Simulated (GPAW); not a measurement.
BaS (Fm-3m), treated twice.

Symmetry: Fm-3m, No. 225, cubic system. The conventional cell has a = 6.388 Å, b = 6.388 Å, c = 6.388 Å, α = 90.00°, β = 90.00°, γ = 90.00°. Nearest to Ba lie 6 S at 3.19 Å. Nearest to S lie 6 Ba at 3.19 Å. Farther neighbours and most contacts between anions are not listed.

```cif
data_structure
_symmetry_space_group_name_H-M 'P 1'
_symmetry_Int_Tables_number 1
_cell_length_a 4.5166
_cell_length_b 4.5166
_cell_length_c 4.5166
_cell_angle_alpha 60.000
_cell_angle_beta 60.000
_cell_angle_gamma 60.000
_cell_volume 65.15
loop_
_atom_site_label
_atom_site_type_symbol
_atom_site_fract_x
_atom_site_fract_y
_atom_site_fract_z
_atom_site_occupancy
Ba1 Ba 0.00000 0.00000 0.00000 1
S2 S 0.50000 0.50000 0.50000 1
```

The cell and positions come from the Crystallography Open Database and are kept as given unless a step says otherwise. Spin-orbit coupling is left out unless a run names it.

The first (GPAW, G0W0 on PBE, PAW, 4×4×4 mesh, 194 bands, screening to 120 eV, Godby-Needs plasmon pole) moved the gap on the mesh from 2.13 eV to 3.40 eV.

Question: What gap does the second give (GPAW, G0W0 on PBE, extrapolated in the cutoff, PAW, 4×4×4 mesh, screening to 200 eV, Godby-Needs plasmon pole)?

3.59 eV, that is +0.19 eV from the first. 

These stock PAW sets were not made for GW.

In the G0W0, extrapolated in the cutoff run levels were corrected at 2 k points alone, so a gap called «on the mesh» is the least over those, and an edge elsewhere would be missed.

Wall times in the study that this comes from, which may hold more runs than are used here (GPAW, PBE, BaS, 2 atoms, cutoff 450 eV), all on 4 MPI ranks of Arm Neoverse V2, shared host:

| run | k-mesh | bands | screening cutoff | frequencies | wall time |
| --- | --- | --- | --- | --- | --- |
| SCF | 6×6×6 | – | – | – | 4.6 s |
| states at fixed density | 4×4×4 | 428 | – | – | 10 s |
| G0W0 | 4×4×4 | 194 | 120 eV | plasmon pole | 55 s |
| G0W0 | 4×4×4 | – | 200 eV | plasmon pole | 13 min |

Each time is that of one step. Some steps read the files of earlier runs, which need not all be listed here.

[Paths, hosts, dates, memory and timing lines, banners, echoed tables and standing remarks are left out of the program output.]

[Logs are printed without paths, hosts, clocks, repeated set-up lines and the standing remarks that a program may print on its own settings, such as how far it seeks lower states.]

[Runs of the session that timed out or met a known fault of the program may be left out.]

[Hosts, paths, dates, database ids (printed as entryN), source tags and the programs' standing remarks are cut or masked in the printed files.]
